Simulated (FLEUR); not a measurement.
**EuSe: which magnetic order is lowest**

Wanted: the moments of EuSe and the energy of each order that was tried.

Main program and level: FLEUR MaX-R8.1; PBEsol with U = 6.7 eV, J = 0.7 eV on Eu f; all-electron FLAPW, Dirac cores, scalar-relativistic bands.

This is a report of a sequence of runs, with most program output left out.

## (1) Set-up

It takes space group Fm-3m (No. 225, cubic). The conventional cell has a = 6.191 Å, b = 6.191 Å, c = 6.191 Å, α = 90.00°, β = 90.00°, γ = 90.00°. Nearest to Eu lie 6 Se at 3.10 Å. Nearest to Se lie 6 Eu at 3.10 Å. Farther neighbours and most contacts between anions are not listed.

As a file:

```cif
data_structure
_symmetry_space_group_name_H-M 'P 1'
_symmetry_Int_Tables_number 1
_cell_length_a 4.3777
_cell_length_b 4.3777
_cell_length_c 4.3777
_cell_angle_alpha 60.000
_cell_angle_beta 60.000
_cell_angle_gamma 60.000
_cell_volume 59.32
loop_
_atom_site_label
_atom_site_type_symbol
_atom_site_fract_x
_atom_site_fract_y
_atom_site_fract_z
_atom_site_occupancy
Eu1 Eu 0.00000 0.00000 0.00000 1
Se2 Se 0.50000 0.50000 0.50000 1
```

## (2) Run 1 (ferro +)

The parallel start is the test of whether parallel moments hold. A Hubbard U acts on the open shell, since semilocal functionals spread its electrons too much.

The file n_mmp_mat seeds the f occupations with whole cubic orbitals by Hund's first rule, so that the U acts from the first pass. inpgen writes inp.xml from crystal.txt; cutoffs, mixing, functional, smearing and local orbitals are then set in the file. The k list default-1 (kpts.xml, not shown) is a Γ-centred 6×6×6 mesh; where the ranks do not divide the number of points, some are split in two of half the weight.

inp.xml reads:

```
<?xml version="1.0" encoding="UTF-8" standalone="no"?>
<fleurInput fleurInputVersion="0.39">
   <comment>
      EuSe
   </comment>
   <calculationSetup>
      <cutoffs Kmax="3.6" Gmax="10.8" GmaxXC="10.8" numbands="0"/>
      <scfLoop itmax="130" minDistance="0.0001" maxIterBroyd="15" imix="Anderson" alpha="0.05" precondParam="0.0" spinf="2.0" sdNocoIR="T"/>
      <coreElectrons ctail="T" frcor="F" kcrel="0" coretail_lmax="0"/>
      <xcFunctional name="PBEs" relativisticCorrections="F"/>
      <magnetism jspins="2"/>
      <soc l_soc="F" theta="0.0" phi="0.0" spav="F"/>
      <expertModes spex="0" secvar="F"/>
      <geometryOptimization l_f="F" forcealpha="1.0" forcemix="BFGS" epsdisp="0.00001" epsforce="0.00001"/>
      <ldaU l_linMix="F" mixParam="0.05" spinf="1.0"/>
   </calculationSetup>
   <cell>
      <bzIntegration valenceElectrons="33.0" mode="hist" fermiSmearingEnergy="0.00293995">
         <kPointListSelection listName="default-1"/>
         <xi:include xmlns:xi="http://www.w3.org/2001/XInclude" href="kpts.xml"> </xi:include>
      </bzIntegration>
      <xi:include xmlns:xi="http://www.w3.org/2001/XInclude" href="sym.xml"> </xi:include>
      <bulkLattice scale="1.0">
         <bravaisMatrix>
            <row-1>    0.0000000000000000     5.8496472186992996     5.8496472186992996</row-1>
            <row-2>    5.8496472186992996     0.0000000000000000     5.8496472186992996</row-2>
            <row-3>    5.8496472186992996     5.8496472186992996     0.0000000000000000</row-3>
         </bravaisMatrix>
      </bulkLattice>
   </cell>
   <atomSpecies>
      <species name="Europium (7.000" element="Eu" atomicNumber="63">
         <mtSphere radius="2.8" gridPoints="925" logIncrement="0.014"/>
         <atomicCutoffs lmax="10" lnonsphr="8"/>
         <electronConfig flipSpins="F">
            <coreConfig>(1s1/2) (2s1/2) (2p1/2) (2p3/2) (3s1/2) (3p1/2) (3p3/2) (4s1/2) (3d3/2) (3d5/2) (4p1/2) (4p3/2) (4d3/2) (4d5/2)</coreConfig>
            <valenceConfig>(5s1/2) (5p1/2) (5p3/2) (6s1/2) (4f5/2) (4f7/2)</valenceConfig>
            <stateOccupation state="(4f5/2)" spinUp="3.0" spinDown="0.0"/>
            <stateOccupation state="(4f7/2)" spinUp="4.0" spinDown="0.0"/>
         </electronConfig>
         <energyParameters s="6" p="6" d="5" f="4"/>
         <ldaU l="3" U="6.7" J="0.7" l_amf="F"/>
         <lo type="SCLO" l="0" n="5" eDeriv="0"/>
         <lo type="SCLO" l="1" n="5" eDeriv="0"/>
      </species>
      <species name="Selenium (Se)" element="Se" atomicNumber="34">
         <mtSphere radius="2.8" gridPoints="925" logIncrement="0.014"/>
         <atomicCutoffs lmax="10" lnonsphr="8"/>
         <electronConfig flipSpins="F">
            <coreConfig>(1s1/2) (2s1/2) (2p1/2) (2p3/2) (3s1/2) (3p1/2) (3p3/2)</coreConfig>
            <valenceConfig>(4s1/2) (3d3/2) (3d5/2) (4p1/2) (4p3/2)</valenceConfig>
            <stateOccupation state="(4p1/2)" spinUp="0.666667" spinDown="0.666667"/>
            <stateOccupation state="(4p3/2)" spinUp="1.333333" spinDown="1.333333"/>
         </electronConfig>
         <energyParameters s="4" p="4" d="3" f="4"/>
      </species>
   </atomSpecies>
   <atomGroups>
      <atomGroup species="Europium (7.000">
         <relPos label="                   1">.0000000000 .0000000000 .0000000000</relPos>
         <force calculate="T" relaxXYZ="TTT"/>
      </atomGroup>
      <atomGroup species="Selenium (Se)">
         <relPos label="                   2">1.000/2.000 1.000/2.000 1.000/2.000</relPos>
         <force calculate="T" relaxXYZ="TTT"/>
      </atomGroup>
   </atomGroups>
   <output dos="F" band="F" slice="F">
      <bandDOS minEnergy="-.5*Htr" maxEnergy="0.5*Htr" sigma="0.015" storeEVData="T"/>
      <plotting iplot="0" polar="F">
         <plot TwoD="T" vec1="  1.0  0.0  0.0" vec2="  0.0  1.0  0.0" vec3="  0.0  0.0  1.0" zero="  0.0  0.0  0.0" file="plot"/>
      </plotting>
      <moessbauerParams electricFieldGradient="F" isomerShift="F" coreHyperfine="F" valenceHyperfine="F"/>
   </output>
</fleurInput>
```

crystal.txt reads:

```
EuSe
&input film=F cartesian=F /
0.00000000000  3.09550000000  3.09550000000
3.09550000000  0.00000000000  3.09550000000
3.09550000000  3.09550000000  0.00000000000
1.8897261246
1.0 1.0 1.0

2
63 0.00000000000  0.00000000000  0.00000000000 : 7.000
34 0.50000000000  0.50000000000  0.50000000000

&kpt div1=6 div2=6 div3=6 gamma=T /
```

On the command line:

```bash
OMP_NUM_THREADS=1 inpgen -f crystal.txt > inpgen.log  # inp.xml is then edited as shown
OMP_NUM_THREADS=1 mpirun -n 4 fleur_MPI > fleur.log
```

It took 9.2 s on 4 MPI ranks of Intel Xeon 6975P-C (Granite Rapids), shared host; peak memory 0.25 GiB.

Read from the output:

```
free energy                                                       : -361297.7144 eV
program's band gap on this mesh (in a metal only a level spacing) : 1.463 eV
magnetization                                                     : 7 μB
final state                                                       : ferromagnetic, with opposed induced moments
largest moment                                                    : 6.960 μB
```

After 14 cycles the largest moment stands at 6.96 μB.

## (3) Run 2 (antiferro q=(0,0,1/2) +-)

Reversing part of the moments tests the sign of the couplings between them.

This order needs a doubled cell of 4 atoms. The mesh is halved along the doubled vector, so that both cells sample the same points. The k list default-1 (kpts.xml, not shown) is a Γ-centred 6×6×3 mesh.

Edit inp.xml of step 2 so:

```diff
@@ -17,3 +17,3 @@
    <cell>
-      <bzIntegration valenceElectrons="33.0" mode="hist" fermiSmearingEnergy="0.00293995">
+      <bzIntegration valenceElectrons="66.0" mode="hist" fermiSmearingEnergy="0.00293995">
          <kPointListSelection listName="default-1"/>
@@ -26,3 +26,3 @@
             <row-2>    5.8496472186992996     0.0000000000000000     5.8496472186992996</row-2>
-            <row-3>    5.8496472186992996     5.8496472186992996     0.0000000000000000</row-3>
+            <row-3>   11.6992944373985992    11.6992944373985992     0.0000000000000000</row-3>
          </bravaisMatrix>
@@ -39,2 +39,16 @@
             <stateOccupation state="(4f7/2)" spinUp="4.0" spinDown="0.0"/>
+         </electronConfig>
+         <energyParameters s="6" p="6" d="5" f="4"/>
+         <ldaU l="3" U="6.7" J="0.7" l_amf="F"/>
+         <lo type="SCLO" l="0" n="5" eDeriv="0"/>
+         <lo type="SCLO" l="1" n="5" eDeriv="0"/>
+      </species>
+      <species name="Europium (-7.000" element="Eu" atomicNumber="63">
+         <mtSphere radius="2.8" gridPoints="925" logIncrement="0.014"/>
+         <atomicCutoffs lmax="10" lnonsphr="8"/>
+         <electronConfig flipSpins="F">
+            <coreConfig>(1s1/2) (2s1/2) (2p1/2) (2p3/2) (3s1/2) (3p1/2) (3p3/2) (4s1/2) (3d3/2) (3d5/2) (4p1/2) (4p3/2) (4d3/2) (4d5/2)</coreConfig>
+            <valenceConfig>(5s1/2) (5p1/2) (5p3/2) (6s1/2) (4f5/2) (4f7/2)</valenceConfig>
+            <stateOccupation state="(4f5/2)" spinUp="0.0" spinDown="3.0"/>
+            <stateOccupation state="(4f7/2)" spinUp="0.0" spinDown="4.0"/>
          </electronConfig>
@@ -62,4 +76,9 @@
       </atomGroup>
+      <atomGroup species="Europium (-7.000">
+         <relPos label="                   2">.0000000000 .0000000000 1.000/2.000</relPos>
+         <force calculate="T" relaxXYZ="TTT"/>
+      </atomGroup>
       <atomGroup species="Selenium (Se)">
-         <relPos label="                   2">1.000/2.000 1.000/2.000 1.000/2.000</relPos>
+         <relPos label="                   3">1.000/2.000 1.000/2.000 1.000/4.000</relPos>
+         <relPos label="                   4">1.000/2.000 1.000/2.000 -1.000/4.000</relPos>
          <force calculate="T" relaxXYZ="TTT"/>
```

crystal.txt reads:

```
EuSe
&input film=F cartesian=F /
0.00000000000  3.09550000000  3.09550000000
3.09550000000  0.00000000000  3.09550000000
6.19100000000  6.19100000000  0.00000000000
1.8897261246
1.0 1.0 1.0

4
63 0.00000000000  0.00000000000  0.00000000000 : 7.000
63 0.00000000000  0.00000000000  0.50000000000 : -7.000
34 0.50000000000  0.50000000000  0.25000000000
34 0.50000000000  0.50000000000  0.75000000000

&kpt div1=6 div2=6 div3=3 gamma=T /
```

The job ended after 43 s (4 MPI ranks; peak memory 0.53 GiB; 2.9 min of CPU time).

Spin moment in the muffin-tin sphere by atom:

| atom | spin moment in the muffin-tin sphere (μB) |
| --- | --- |
| Eu1 | 6.97 |
| Eu2 | -6.97 |
| Se3 | 0.00 |
| Se4 | 0.00 |

This step gave:

- free energy: -722595.4316 eV
- program's band gap on this mesh (in a metal only a level spacing): 1.950 eV
- magnetization: 0 μB
- final state: antiferromagnetic

It lies 1.42 meV a seeded atom under the first start, and its largest moment is 6.97 μB against 6.96 μB.

## (4) Start 3: antiferro q=(0,1/2,1/2) +-

Another pattern of signs weighs the neighbour shells otherwise.

This order needs a doubled cell of 4 atoms. The mesh is halved along the doubled vector, so that both cells sample the same points. The k list default-1 (kpts.xml, not shown) is a Γ-centred 6×3×6 mesh.

Edit inp.xml of step 3 so:

```diff
@@ -25,4 +25,4 @@
             <row-1>    0.0000000000000000     5.8496472186992996     5.8496472186992996</row-1>
-            <row-2>    5.8496472186992996     0.0000000000000000     5.8496472186992996</row-2>
-            <row-3>   11.6992944373985992    11.6992944373985992     0.0000000000000000</row-3>
+            <row-2>   11.6992944373985992     0.0000000000000000    11.6992944373985992</row-2>
+            <row-3>   11.6992944373985992     5.8496472186992996     5.8496472186992996</row-3>
          </bravaisMatrix>
@@ -77,3 +77,3 @@
       <atomGroup species="Europium (-7.000">
-         <relPos label="                   2">.0000000000 .0000000000 1.000/2.000</relPos>
+         <relPos label="                   2">.0000000000 1.000/2.000 .0000000000</relPos>
          <force calculate="T" relaxXYZ="TTT"/>
@@ -81,4 +81,7 @@
       <atomGroup species="Selenium (Se)">
-         <relPos label="                   3">1.000/2.000 1.000/2.000 1.000/4.000</relPos>
-         <relPos label="                   4">1.000/2.000 1.000/2.000 -1.000/4.000</relPos>
+         <relPos label="                   3">1.000/2.000 .0000000000 1.000/2.000</relPos>
+         <force calculate="T" relaxXYZ="TTT"/>
+      </atomGroup>
+      <atomGroup species="Selenium (Se)">
+         <relPos label="                   4">1.000/2.000 1.000/2.000 1.000/2.000</relPos>
          <force calculate="T" relaxXYZ="TTT"/>
```

crystal.txt reads:

```
EuSe
&input film=F cartesian=F /
0.00000000000  3.09550000000  3.09550000000
6.19100000000  0.00000000000  6.19100000000
6.19100000000  3.09550000000  3.09550000000
1.8897261246
1.0 1.0 1.0

4
63 0.00000000000  0.00000000000  0.00000000000 : 7.000
63 0.00000000000  0.50000000000  0.00000000000 : -7.000
34 0.50000000000  0.00000000000  0.50000000000
34 0.50000000000  0.50000000000  0.50000000000

&kpt div1=6 div2=3 div3=6 gamma=T /
```

Elapsed: 50 s, on 4 MPI ranks; peak memory 0.54 GiB; 3.3 min of CPU time.

Spin moment in the muffin-tin sphere by atom:

| atom | spin moment in the muffin-tin sphere (μB) |
| --- | --- |
| Eu1 | 6.96 |
| Eu2 | -6.96 |
| Se3 | 0.02 |
| Se4 | -0.02 |

Numbers from this step:

```
free energy                                                       : -722595.4241 eV
program's band gap on this mesh (in a metal only a level spacing) : 1.878 eV
magnetization                                                     : 0 μB
final state                                                       : antiferromagnetic
```

It lies 2.35 meV a seeded atom over the first start, and its largest moment is 6.96 μB against 6.96 μB.

## (5) Ranking

Free energies are divided by the number of seeded atoms, so that cells of unlike size compare. Wavevectors q in the names are fractions of the primitive cell's reciprocal vectors.

Orders:

| start | final state | typed order kept | energy over the lowest (meV a seeded atom) | largest sphere moment (μB) | net moment (μB a primitive cell) | mesh matched | CPU time (s) |
| --- | --- | --- | --- | --- | --- | --- | --- |
| ferro + | ferromagnetic, with opposed induced moments | yes | 1.417 | 6.96 | 7 | yes | 35.84 |
| antiferro q=(0,0,1/2) +- | antiferromagnetic | yes | 0 | 6.968 | 0 | yes | 172.6 |
| antiferro q=(0,1/2,1/2) +- | antiferromagnetic | yes | 3.768 | 6.959 | 0 | yes | 199.5 |

## (6) Spin–orbit coupling, moments along [001]

Spin–orbit coupling ties the spins to the lattice and lets orbital moments form.

A new self-consistent run of the start antiferro q=(0,0,1/2) +-, with the moments along z. Here n_mmp_mat seeds f states of whole m by Hund's three rules. The k list default-1 (kpts.xml, not shown) is a Γ-centred 6×6×3 mesh.

Edit inp.xml of step 2 so:

```diff
@@ -6,3 +6,3 @@
    <calculationSetup>
-      <cutoffs Kmax="3.6" Gmax="10.8" GmaxXC="10.8" numbands="0"/>
+      <cutoffs Kmax="3.6" Gmax="10.8" GmaxXC="10.8" numbands="146"/>
       <scfLoop itmax="130" minDistance="0.0001" maxIterBroyd="15" imix="Anderson" alpha="0.05" precondParam="0.0" spinf="2.0" sdNocoIR="T"/>
@@ -11,3 +11,3 @@
       <magnetism jspins="2"/>
-      <soc l_soc="F" theta="0.0" phi="0.0" spav="F"/>
+      <soc l_soc="T" theta="0.0" phi="0.0" spav="F"/>
       <expertModes spex="0" secvar="F"/>
@@ -17,3 +17,3 @@
    <cell>
-      <bzIntegration valenceElectrons="33.0" mode="hist" fermiSmearingEnergy="0.00293995">
+      <bzIntegration valenceElectrons="66.0" mode="hist" fermiSmearingEnergy="0.00293995">
          <kPointListSelection listName="default-1"/>
@@ -26,3 +26,3 @@
             <row-2>    5.8496472186992996     0.0000000000000000     5.8496472186992996</row-2>
-            <row-3>    5.8496472186992996     5.8496472186992996     0.0000000000000000</row-3>
+            <row-3>   11.6992944373985992    11.6992944373985992     0.0000000000000000</row-3>
          </bravaisMatrix>
@@ -39,2 +39,16 @@
             <stateOccupation state="(4f7/2)" spinUp="4.0" spinDown="0.0"/>
+         </electronConfig>
+         <energyParameters s="6" p="6" d="5" f="4"/>
+         <ldaU l="3" U="6.7" J="0.7" l_amf="F"/>
+         <lo type="SCLO" l="0" n="5" eDeriv="0"/>
+         <lo type="SCLO" l="1" n="5" eDeriv="0"/>
+      </species>
+      <species name="Europium (-7.000" element="Eu" atomicNumber="63">
+         <mtSphere radius="2.8" gridPoints="925" logIncrement="0.014"/>
+         <atomicCutoffs lmax="10" lnonsphr="8"/>
+         <electronConfig flipSpins="F">
+            <coreConfig>(1s1/2) (2s1/2) (2p1/2) (2p3/2) (3s1/2) (3p1/2) (3p3/2) (4s1/2) (3d3/2) (3d5/2) (4p1/2) (4p3/2) (4d3/2) (4d5/2)</coreConfig>
+            <valenceConfig>(5s1/2) (5p1/2) (5p3/2) (6s1/2) (4f5/2) (4f7/2)</valenceConfig>
+            <stateOccupation state="(4f5/2)" spinUp="0.0" spinDown="3.0"/>
+            <stateOccupation state="(4f7/2)" spinUp="0.0" spinDown="4.0"/>
          </electronConfig>
@@ -62,4 +76,9 @@
       </atomGroup>
+      <atomGroup species="Europium (-7.000">
+         <relPos label="                   2">.0000000000 .0000000000 1.000/2.000</relPos>
+         <force calculate="T" relaxXYZ="TTT"/>
+      </atomGroup>
       <atomGroup species="Selenium (Se)">
-         <relPos label="                   2">1.000/2.000 1.000/2.000 1.000/2.000</relPos>
+         <relPos label="                   3">1.000/2.000 1.000/2.000 1.000/4.000</relPos>
+         <relPos label="                   4">1.000/2.000 1.000/2.000 -1.000/4.000</relPos>
          <force calculate="T" relaxXYZ="TTT"/>
```

crystal.txt reads:

```
EuSe
&input film=F cartesian=F /
0.00000000000  3.09550000000  3.09550000000
3.09550000000  0.00000000000  3.09550000000
6.19100000000  6.19100000000  0.00000000000
1.8897261246
1.0 1.0 1.0

4
63 0.00000000000  0.00000000000  0.00000000000 : 7.000
63 0.00000000000  0.00000000000  0.50000000000 : -7.000
34 0.50000000000  0.50000000000  0.25000000000
34 0.50000000000  0.50000000000  0.75000000000

&soc 0.0000000 0.0000000 /
&kpt div1=6 div2=6 div3=3 gamma=T /
```

Wall time 3.3 min (4 MPI ranks); peak memory 1.1 GiB.

Spin moment in the muffin-tin sphere by atom:

| atom | spin moment in the muffin-tin sphere (μB) |
| --- | --- |
| Eu1 | 6.96 |
| Eu2 | -6.96 |
| Se3 | 0.00 |
| Se4 | 0.00 |

Numbers from this step:

```yaml
free_energy: -722596.0500 eV
program_s_band_gap_on_this_mesh_in_a_metal_only_a_level_spacing: 1.824 eV
magnetization: 0 μB
final_state: antiferromagnetic
orbital_moment_along_the_spin: -0.00676 μB
```

Orbital moment in the sphere, along the spin axis by atom:

| atom | orbital moment in the sphere, along the spin axis (μB) |
| --- | --- |
| Eu1 | -0.0068 |
| Eu2 | 0.0068 |
| Se3 | 0.0000 |
| Se4 | 0.0000 |

## (7) What came out

| Property | Result |
| --- | --- |
| lowest state found | antiferromagnetic (typed antiferro q=(0,0,1/2) +-) |
| largest site spin moment | 6.97 μB |
| next finished state | ferromagnetic, with opposed induced moments, 1.42 meV a seeded atom higher |
| orbital moment on the atom of largest spin, along its spin (spin–orbit run) | -0.00676 μB |
| spin plus orbital moment | Eu 6.95 μB |

What this shows: The lowest state found is antiferromagnetic, reached from the start antiferro q=(0,0,1/2) +-, with moments up to 6.97 μB. The two lowest states lie so close that the mesh, the functional or spin–orbit coupling could swap them. The shell is near half filling, where Hund's rules give no orbital moment. This is the lowest of 3 finished starts, no proof of the ground state. The f shell is half filled, so the spin-only picture is fair.

[Logs and program files are shortened in this print: banners, set-up blocks, solver, clock and traceback lines can be left out without a mark of their own.]

[Logs are printed without paths, hosts, clocks, repeated set-up lines and the standing remarks that a program may print on its own settings, such as how far it seeks lower states.]

[Hosts, paths, dates, database ids (printed as entryN), source tags and the programs' standing remarks are cut or masked in the printed files.]

[Where a cell is said to come from a database of computed structures, the database is the Materials Project.]
